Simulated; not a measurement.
# Optical spectrum of CaH2S2 (model structure), level by level

How far do the settings move the optical read-outs of CaH2S2 (model structure)? The cell was made here by substitution or stacking, whether or not such a phase is known.

Method: DFT, PBE, plane-wave PAW, default files, scalar-relativistic, independent-particle optical response without local fields.

**1. Set-up**

The cell holds 5 atoms: 1 Ca, 2 S and 2 H. Its edges and angles: a = 4.323 Å, b = 4.323 Å, c = 33.654 Å, α = 90.0°, β = 90.0°, γ = 59.2°. All O replaced by S in a single layer of CaH2O2. Vacuum lies along c. The height across the vacuum is the one that the program set for its solve, not the one typed.

**2. Relaxation**

Spectra hang on bond lengths, so the cell is first brought to its minimum.

This step: DFT, PBE, plane-wave PAW, default files, scalar-relativistic, relaxation.

File input.yaml:

```yaml
crystal:
  lattice:
    - [4.32261163, 0.0, 0.0]
    - [2.21079506, 3.71447931, 0.0]
    - [0.0, 0.0, 20.14121473]
  atoms:
    - { symbol: Ca, position: [0.32933318, 0.33209018, 0.5] }
    - { symbol: S, position: [0.0, 0.0, 0.56762502] }
    - { symbol: S, position: [0.66142336, 0.66142336, 0.43237498] }
    - { symbol: H, position: [0.91172372, 0.08850572, 0.62230956] }
    - { symbol: H, position: [0.57291764, 0.74969964, 0.37769044] }
  periodic: [true, true, false]
kpoints:
  mp_grid: { grid: [7, 7, 1] }
scf:
  occupations: { method: fermi_dirac, width: 0.05 }
hamiltonian:
  xc: pbe
  pseudopotentials: { kind: paw }
output:
  forces: true
  stress: true
relax:
  f_tol: 0.02
  max_steps: 50
  cell: {}
```

Run with:

```
dft run input.yaml --threads 4 --pin off --max-ram 8192MiB --backend cpu --events-out ev --progress --plain --runs-dir out
```

Numbers of over 12 decimals in the logs are rounded to 6 here.

The log of the run:

```text
[...]
cell:  # Å, volume = 566.8582 Å³
    - [4.418526, -0.014885, 0]
    - [2.247060, 3.804512, 0]
    - [0, 0, 33.653852]
  atoms:
    - { symbol: Ca, position: [0.295174, 0.366249, 0.299241] }
    - { symbol: S, position: [-0.037040, 0.034085, 0.338240] }
    - { symbol: S, position: [0.627339, 0.698464, 0.260242] }
    - { symbol: H, position: [0.961255, 0.032753, 0.378334] }
    - { symbol: H, position: [0.628671, 0.700169, 0.220148] }
[key lines of the parts left out:]
SCF converged after 6 iterations
Free energy (F): -3657.255433 eV
Fermi energy:    -3.261675 eV
P = ½ c Tr σ = 0.0155 N/m
```

Wall time 23 s (4 threads of Intel Xeon Platinum 8375C at 2.90GHz (Ice Lake), shared host); peak memory 0.81 GiB.

With the open boundary the program solves in a cell lengthened to 33.7 Å along the normal; volumes below are of that cell.

The steps of the relaxation:

| step | energy less that of the first step (eV) | largest force component (eV/Å) | volume (Å³) |
| --- | --- | --- | --- |
| 1 | 0.0000 | 7.2773 | 540.35 |
| 2 | -1.1260 | 1.8811 | 545.72 |
| 3 | -1.1271 | 1.5268 | 549.80 |
| 4 | -1.2437 | 0.2087 | 547.94 |
| 5 | -1.2489 | 0.1175 | 549.19 |
| 6 | -1.2546 | 0.1333 | 552.83 |
| 7 | -1.2615 | 0.0077 | 564.56 |
| 8 | -1.2618 | 0.0011 | 566.86 |
| 9* | -1.2635 | 0.0013 | 566.86 |

Relaxation steps marked * repeat the geometry before them on a plane-wave basis chosen anew for their cell, so energy and pressure can jump there.

The run keeps the 2 symmetry operations that it works with, so distortions that break them were not tested.

| cell as run | before | after | change |
| --- | --- | --- | --- |
| a (Å) | 4.323 | 4.419 | +2.2 % |
| b (Å) | 4.323 | 4.419 | +2.2 % |
| γ (°) | 59.24 | 59.63 | +0.7 % |

The atoms that moved most (Å, along periodic axes as changes of fractional coordinates times the final cell, across vacuum about the mean position):

| atom | dx | dy | dz | length |
| --- | --- | --- | --- | --- |
| H5 | 0.135 | -0.189 | -0.198 | 0.306 |
| H4 | 0.094 | -0.213 | 0.198 | 0.306 |
| S3 | -0.067 | 0.141 | 0.050 | 0.164 |
| S2 | -0.087 | 0.130 | -0.050 | 0.164 |
| Ca1 | -0.074 | 0.130 | 0.000 | 0.150 |

The relaxed structure:

```cif
data_structure
_symmetry_space_group_name_H-M 'P 1'
_symmetry_Int_Tables_number 1
_cell_length_a 4.4186
_cell_length_b 4.4186
_cell_length_c 33.6539
_cell_angle_alpha 90.000
_cell_angle_beta 90.000
_cell_angle_gamma 59.626
_cell_volume 566.86
loop_
_atom_site_label
_atom_site_type_symbol
_atom_site_fract_x
_atom_site_fract_y
_atom_site_fract_z
_atom_site_occupancy
Ca1 Ca 0.29517 0.36625 0.29924 1
S2 S 0.96296 0.03408 0.33824 1
S3 S 0.62734 0.69846 0.26024 1
H4 H 0.96125 0.03275 0.37833 1
H5 H 0.62867 0.70017 0.22015 1
```

The relaxation ends with a largest force component of 0.0013 eV/Å.

**3. Spectrum**

With the density converged, the vertical transitions are summed over the zone.

This step: DFT, PBE, plane-wave PAW, default files, scalar-relativistic, independent-particle optical response without local fields.

File input.yaml:

```yaml
crystal:
  lattice:
    - [4.4185257886, -0.0148848016, 0.0]
    - [2.2470595394, 3.8045124692, 0.0]
    - [0.0, 0.0, 20.32]
  atoms:
    - { symbol: Ca, position: [0.2951739855, 0.3662493745, 0.5] }
    - { symbol: S, position: [-0.0370401479, 0.0340846297, 0.5645893354] }
    - { symbol: S, position: [0.6273387303, 0.6984635079, 0.4354106646] }
    - { symbol: H, position: [0.9612547189, 0.0327527468, 0.6309929838] }
    - { symbol: H, position: [0.6286706132, 0.7001686411, 0.3690070162] }
kpoints:
  mp_grid: { grid: [7, 7, 1] }
scf:
  occupations: { method: fixed }
hamiltonian:
  xc: pbe
  pseudopotentials: { kind: paw }
output:
  optics:
    e_range: [0, 15]
    de: 0.05
    sigma: 0.1
    nscf_kmesh: { grid: [10, 10, 1] }
    bands: { spectra_wanted_up_to: 15 }
```

The log of the run:

```text
[...]
Crystal: 5 atoms, lattice volume = 342.266 Å³
Basis set: ecut = 420 eV, 6729 PW (Γ)
Bands: 17, of which v1, the nominal top of the filled ones, is band 12 counted from 1 (11 counted from 0)
[...]
k-points: 16 of 49 (time reversal used)
[...]
SCF 1 converged in 9 iterations: F = -3657.255510 eV  dr2 = 2.16e-12
[...]
SCF converged after 9 iterations
Free energy (F): -3657.255510 eV
[...]
Fermi energy:    -3.060721 eV
[...]
(head of the table of spectra)
# eps_inf(xx yy zz) = 1.798695 1.798096 1.765705
# eps_inf_bands = all
# eps_inf_summed_bands(xx yy zz) = 1.793427 1.792824 1.762348
# eps_inf_completed(xx yy zz) = 1.798695 1.798096 1.765705
# k_sum = mesh_cells
# eps2_relative_error = 0.0011
# eps_inf_relative_error = 0.0043
# f_sum_n_eff(xx yy zz) = 18.246317 18.244490 18.879766 of n_electrons = 24.000000
# f_sum_n_eff_momentum_only(xx yy zz) = 20.960086 20.958462 21.886855
# n_bands = 76
# n_bands_set_by = photon_energy
# valid_up_to_ev = 18.674524
# evaluated_top_ev = 61.650000
# all_electron_strengths = true
# band_completion = completed
# lanczos_steps = 6
# wanted_up_to_ev = 15.000000
# change_inside_cells = 0.0002 (estimated)
```

It took 29 s on 4 threads; peak memory 1.6 GiB.

Numbers from this step:

* static polarisability along x: 1.292 Å
* onset (0.5 % absorbance, or the direct gap if higher): 3.854 eV
* strongest absorbance peak: 7.011 eV
* peak absorbance: 12.64 %
* least direct gap on the mesh: 3.834 eV
* bands summed: 76
* spectra valid up to: 18.67 eV
* program's estimate of the k-sum error in Im epsilon: 0.11 %
* electrons in the f-sum: 18.25

The absorbance of the free sheet has structure finer than the step of the table below, so its rows give means over 0.5 eV, whole bins alone (the curve runs from 0 to 15 eV). Peaks (eV: height): E ∥ x 5.75: 9.81, 7.00: 12.6, 7.55: 10.7, 8.30: 8.45, 9.45: 9.02, 10.25: 8.33, 13.20: 8.10; E ∥ y 5.70: 9.78, 7.00: 12.7, 7.55: 10.8, 8.30: 8.77, 9.45: 9.07, 10.25: 8.38, 13.20: 8.13.

The absorbance of the free sheet by photon energy; means over each step:

| photon energy (eV) | E ∥ x (%) | E ∥ y (%) |
| --- | --- | --- |
| 3.0 | 0 | 0 |
| 3.5 | 0.00533 | 0.00788 |
| 4.0 | 0.676 | 0.681 |
| 4.5 | 4.07 | 4.10 |
| 5.0 | 6.28 | 6.26 |
| 5.5 | 6.99 | 7.05 |
| 6.0 | 5.99 | 5.84 |
| 6.5 | 7.16 | 7.01 |
| 7.0 | 10.5 | 10.6 |
| 7.5 | 8.85 | 8.88 |
| 8.0 | 7.83 | 8.01 |
| 8.5 | 6.25 | 6.17 |
| 9.0 | 5.96 | 5.99 |
| 9.5 | 8.30 | 8.28 |
| 10.0 | 6.47 | 6.42 |
| 10.5 | 6.41 | 6.42 |
| 11.0 | 5.87 | 5.89 |
| 11.5 | 5.03 | 5.07 |
| 12.0 | 5.40 | 5.43 |
| 12.5 | 5.77 | 5.65 |
| 13.0 | 7.20 | 7.14 |
| 13.5 | 6.48 | 6.51 |
| 14.0 | 5.45 | 5.45 |
| 14.5 | 4.11 | 4.12 |

**4. Biaxial strain, x -2.0 %, y -2.0 %**

Deforming the cell changes overlaps and with them gaps and oscillator strengths.

input.yaml, as its differences from that of step 3:

```diff
@@ -2,4 +2,4 @@
   lattice:
-    - [4.4185257886, -0.0148848016, 0.0]
-    - [2.2470595394, 3.8045124692, 0.0]
+    - [4.3301552728, -0.0145871056, 0.0]
+    - [2.2021183486, 3.7284222198, 0.0]
     - [0.0, 0.0, 20.32]
```

The log of the run:

```text
[...]
Crystal: 5 atoms, lattice volume = 328.712 Å³
Basis set: ecut = 420 eV, 6433 PW (Γ)
Bands: 17, of which v1, the nominal top of the filled ones, is band 12 counted from 1 (11 counted from 0)
[...]
k-points: 16 of 49 (time reversal used)
[...]
SCF 1 converged in 9 iterations: F = -3657.234647 eV  dr2 = 4.97e-12
[...]
SCF converged after 9 iterations
Free energy (F): -3657.234647 eV
[...]
Fermi energy:    -2.913065 eV
[...]
(head of the table of spectra)
# eps_inf(xx yy zz) = 1.818037 1.817518 1.796941
# eps_inf_bands = all
# eps_inf_summed_bands(xx yy zz) = 1.812627 1.812104 1.793449
# eps_inf_completed(xx yy zz) = 1.818037 1.817518 1.796941
# k_sum = mesh_cells
# eps2_relative_error = 0.0010
# eps_inf_relative_error = 0.0042
# f_sum_n_eff(xx yy zz) = 18.249500 18.247711 18.870564 of n_electrons = 24.000000
# f_sum_n_eff_momentum_only(xx yy zz) = 20.985905 20.984104 21.891951
# n_bands = 74
# n_bands_set_by = photon_energy
# valid_up_to_ev = 18.758255
# evaluated_top_ev = 61.200000
# all_electron_strengths = true
# band_completion = completed
# lanczos_steps = 6
# wanted_up_to_ev = 15.000000
# change_inside_cells = 0.0002 (estimated)
```

The job ended after 28 s (4 threads; peak memory 1.6 GiB; 1.8 min of CPU time).

Read-outs, printed or worked out from the files:

- static polarisability along x: 1.323 Å
- onset (0.5 % absorbance, or the direct gap if higher): 3.841 eV
- strongest absorbance peak: 7.184 eV
- peak absorbance: 12.69 %
- least direct gap on the mesh: 3.784 eV
- bands summed: 74
- spectra valid up to: 18.76 eV
- program's estimate of the k-sum error in Im epsilon: 0.1 %

The atoms keep their fractional positions in the strained cell; they aren't relaxed.

The absorbance of the free sheet, E ∥ x has structure finer than the step of the table below, so its rows give means over 0.5 eV, whole bins alone (the curve runs from 0 to 15 eV). Peaks (eV: height): base run 5.75: 9.81, 7.00: 12.6, 7.55: 10.7, 8.30: 8.45, 9.45: 9.02, 10.25: 8.33, 13.20: 8.10; biaxial strain, x -2.0 %, y -2.0 % 5.80: 9.93, 7.20: 12.6, 7.75: 10.1, 8.20: 10.0, 9.80: 9.74, 10.45: 9.10, 13.35: 8.24.

The runs together, line E ∥ x. Table of absorbance of the free sheet, E ∥ x by photon energy; means over each step:

| photon energy (eV) | base run (%) | biaxial strain, x -2.0 %, y -2.0 % (%) |
| --- | --- | --- |
| 3.0 | 0 | 0 |
| 3.5 | 0.00533 | 0.0149 |
| 4.0 | 0.676 | 0.485 |
| 4.5 | 4.07 | 4.42 |
| 5.0 | 6.28 | 6.15 |
| 5.5 | 6.99 | 6.26 |
| 6.0 | 5.99 | 6.62 |
| 6.5 | 7.16 | 6.16 |
| 7.0 | 10.5 | 10.8 |
| 7.5 | 8.85 | 9.21 |
| 8.0 | 7.83 | 8.89 |
| 8.5 | 6.25 | 8.19 |
| 9.0 | 5.96 | 4.61 |
| 9.5 | 8.30 | 8.27 |
| 10.0 | 6.47 | 7.86 |
| 10.5 | 6.41 | 7.41 |
| 11.0 | 5.87 | 5.93 |
| 11.5 | 5.03 | 5.88 |
| 12.0 | 5.40 | 5.38 |
| 12.5 | 5.77 | 4.83 |
| 13.0 | 7.20 | 7.21 |
| 13.5 | 6.48 | 7.38 |
| 14.0 | 5.45 | 5.51 |
| 14.5 | 4.11 | 4.65 |

The static polarisability goes from 1.29 to 1.32 Å, the least direct gap goes from 3.83 to 3.78 eV, the onset goes from 3.85 to 3.84 eV and the strongest peak goes from 7.01 to 7.18 eV, at about the same cost.

**5. Functional PBEsol**

Another local or semilocal functional on the same cell shows how much of the result is the choice of functional.

This step: DFT, PBEsol, plane-wave PAW, default files, scalar-relativistic, independent-particle optical response without local fields.

input.yaml, as its differences from that of step 4:

```diff
@@ -2,4 +2,4 @@
   lattice:
-    - [4.3301552728, -0.0145871056, 0.0]
-    - [2.2021183486, 3.7284222198, 0.0]
+    - [4.4185257886, -0.0148848016, 0.0]
+    - [2.2470595394, 3.8045124692, 0.0]
     - [0.0, 0.0, 20.32]
@@ -16,3 +16,3 @@
 hamiltonian:
-  xc: pbe
+  xc: pbesol
   pseudopotentials: { kind: paw }
```

The log of the run:

```text
[...]
Crystal: 5 atoms, lattice volume = 342.266 Å³
Basis set: ecut = 420 eV, 6729 PW (Γ)
Bands: 17, of which v1, the nominal top of the filled ones, is band 12 counted from 1 (11 counted from 0)
[...]
k-points: 16 of 49 (time reversal used)
[...]
SCF 1 converged in 9 iterations: F = -3599.265400 eV  dr2 = 1.98e-12
[...]
SCF converged after 9 iterations
Free energy (F): -3599.265400 eV
[...]
Fermi energy:    -3.054057 eV
[...]
(head of the table of spectra)
# eps_inf(xx yy zz) = 1.823345 1.822801 1.778253
# eps_inf_bands = all
# eps_inf_summed_bands(xx yy zz) = 1.818142 1.817592 1.774928
# eps_inf_completed(xx yy zz) = 1.823345 1.822801 1.778253
# k_sum = mesh_cells
# eps2_relative_error = 0.0010
# eps_inf_relative_error = 0.0042
# f_sum_n_eff(xx yy zz) = 18.265778 18.263831 18.886014 of n_electrons = 24.000000
# f_sum_n_eff_momentum_only(xx yy zz) = 21.009225 21.007338 21.919659
# n_bands = 76
# n_bands_set_by = photon_energy
# valid_up_to_ev = 18.673070
# evaluated_top_ev = 61.400000
# all_electron_strengths = true
# band_completion = completed
# lanczos_steps = 6
# wanted_up_to_ev = 15.000000
# change_inside_cells = 0.0003 (estimated)
```

Elapsed: 29 s, on 4 threads; peak memory 1.6 GiB; 1.9 min of CPU time.

Numbers from this step:

* static polarisability along x: 1.331 Å
* onset (0.5 % absorbance, or the direct gap if higher): 3.847 eV
* strongest absorbance peak: 7.010 eV
* peak absorbance: 12.65 %
* least direct gap on the mesh: 3.837 eV
* bands summed: 76
* spectra valid up to: 18.67 eV
* electrons in the f-sum: 18.27

The absorbance of the free sheet, E ∥ x has structure finer than the step of the table below, so its rows give means over 0.5 eV, whole bins alone (the curve runs from 0 to 15 eV). Peaks (eV: height): base run 5.75: 9.81, 7.00: 12.6, 7.55: 10.7, 8.30: 8.45, 9.45: 9.02, 10.25: 8.33, 13.20: 8.10; functional PBEsol 5.70: 9.07, 7.00: 12.6, 7.55: 10.7, 9.15: 8.85, 10.20: 8.31, 11.10: 7.00, 13.10: 8.55.

The runs together, line E ∥ x. Table of absorbance of the free sheet, E ∥ x by photon energy; means over each step:

| photon energy (eV) | base run (%) | functional PBEsol (%) |
| --- | --- | --- |
| 3.0 | 0 | 0 |
| 3.5 | 0.00533 | 0.00554 |
| 4.0 | 0.676 | 0.769 |
| 4.5 | 4.07 | 4.97 |
| 5.0 | 6.28 | 6.43 |
| 5.5 | 6.99 | 7.51 |
| 6.0 | 5.99 | 5.87 |
| 6.5 | 7.16 | 7.54 |
| 7.0 | 10.5 | 10.4 |
| 7.5 | 8.85 | 8.74 |
| 8.0 | 7.83 | 8.32 |
| 8.5 | 6.25 | 6.01 |
| 9.0 | 5.96 | 6.32 |
| 9.5 | 8.30 | 8.03 |
| 10.0 | 6.47 | 6.63 |
| 10.5 | 6.41 | 5.87 |
| 11.0 | 5.87 | 5.75 |
| 11.5 | 5.03 | 5.12 |
| 12.0 | 5.40 | 5.54 |
| 12.5 | 5.77 | 5.64 |
| 13.0 | 7.20 | 7.38 |
| 13.5 | 6.48 | 6.09 |
| 14.0 | 5.45 | 5.26 |
| 14.5 | 4.11 | 3.91 |

The static polarisability goes from 1.29 to 1.33 Å, the least direct gap hardly moves (3.834 to 3.837 eV), the onset stays at 3.85 eV and the strongest peak stays at 7.01 eV, at about the same cost.

**6. A changed input**

In this try the input is made faulty on purpose, to show what that does.

This step: DFT, PBE, plane-wave PAW, default files, scalar-relativistic, independent-particle optical response without local fields.

input.yaml, as its differences from that of step 5:

```diff
@@ -15,4 +15,5 @@
   occupations: { method: fixed }
+  max_iter: 60
 hamiltonian:
-  xc: pbesol
+  xc: pbe
   pseudopotentials: { kind: paw }
@@ -25 +26,2 @@
     bands: { spectra_wanted_up_to: 15 }
+    scheme: lorentzian
```

The log of the run:

```text
Error: YAML parse error: error: line 27 column 5: unknown variant `lorentzian`, expected one of fermi_dirac, gaussian, methfessel_paxton
  --> <input>:27:5
   |
25 |     nscf_kmesh: { grid: [10, 10, 1] }
26 |     bands: { spectra_wanted_up_to: 15 }
27 |     scheme: lorentzian
   |     ^ unknown variant `lorentzian`, expected one of fermi_dirac, gaussian, methfessel_paxton
```

It took 0.02 s on 4 threads; peak memory 0.031 GiB.

The run ended with an error.

The program's message: “Error: YAML parse error: error: line 27 column 5: unknown variant `lorentzian`, expected one of fermi_dirac, gaussian, methfessel_paxton”

The change that led to it: output.optics.scheme = "lorentzian".

The base run's input doesn't have this fault.

**7. Scissors of 0.5 eV**

A scissors shift moves all empty bands up rigidly, as a cheap stand-in for the quasiparticle correction.

input.yaml, as its differences from that of step 6:

```diff
@@ -15,3 +15,2 @@
   occupations: { method: fixed }
-  max_iter: 60
 hamiltonian:
@@ -24,4 +23,4 @@
     sigma: 0.1
+    scissors: 0.5
     nscf_kmesh: { grid: [10, 10, 1] }
     bands: { spectra_wanted_up_to: 15 }
-    scheme: lorentzian
```

The log of the run:

```text
[...]
Crystal: 5 atoms, lattice volume = 342.266 Å³
Basis set: ecut = 420 eV, 6729 PW (Γ)
Bands: 17, of which v1, the nominal top of the filled ones, is band 12 counted from 1 (11 counted from 0)
[...]
k-points: 16 of 49 (time reversal used)
[...]
SCF 1 converged in 9 iterations: F = -3657.255510 eV  dr2 = 2.16e-12
[...]
SCF converged after 9 iterations
Free energy (F): -3657.255510 eV
[...]
Fermi energy:    -3.060721 eV
[...]
(head of the table of spectra)
# eps_inf(xx yy zz) = 1.746434 1.745866 1.721290
# eps_inf_bands = all
# eps_inf_summed_bands(xx yy zz) = 1.740791 1.740220 1.717743
# eps_inf_completed(xx yy zz) = 1.746434 1.745866 1.721290
# k_sum = mesh_cells
# eps2_relative_error = 0.0011
# eps_inf_relative_error = 0.0044
# f_sum_n_eff(xx yy zz) = 18.169873 18.167619 18.830918 of n_electrons = 24.000000
# f_sum_n_eff_momentum_only(xx yy zz) = 20.842245 20.840078 21.820244
# n_bands = 72
# n_bands_set_by = photon_energy
# valid_up_to_ev = 18.792892
# evaluated_top_ev = 61.300000
# all_electron_strengths = true
# band_completion = completed
# lanczos_steps = 6
# wanted_up_to_ev = 15.000000
# change_inside_cells = 0.0003 (estimated)
```

Elapsed: 29 s, on 4 threads; peak memory 1.6 GiB; 1.9 min of CPU time.

Read-outs, printed or worked out from the files:

| Property | Result |
| --- | --- |
| static polarisability along x | 1.207 Å |
| onset (0.5 % absorbance, or the direct gap if higher) | 4.343 eV |
| strongest absorbance peak | 7.511 eV |
| peak absorbance | 13.42 % |
| least direct gap on the mesh | 4.334 eV |
| bands summed | 72 |
| spectra valid up to | 18.79 eV |
| program's estimate of the k-sum error in Im epsilon | 0.11 % |
| electrons in the f-sum | 18.17 |

(Continued in part 2 of 2.)

[Logs are printed without paths, hosts, clocks, repeated set-up lines and the standing remarks that a program may print on its own settings, such as how far it seeks lower states.]

[Hosts, paths, dates, database ids (printed as entryN), source tags and the programs' standing remarks are cut or masked in the printed files.]
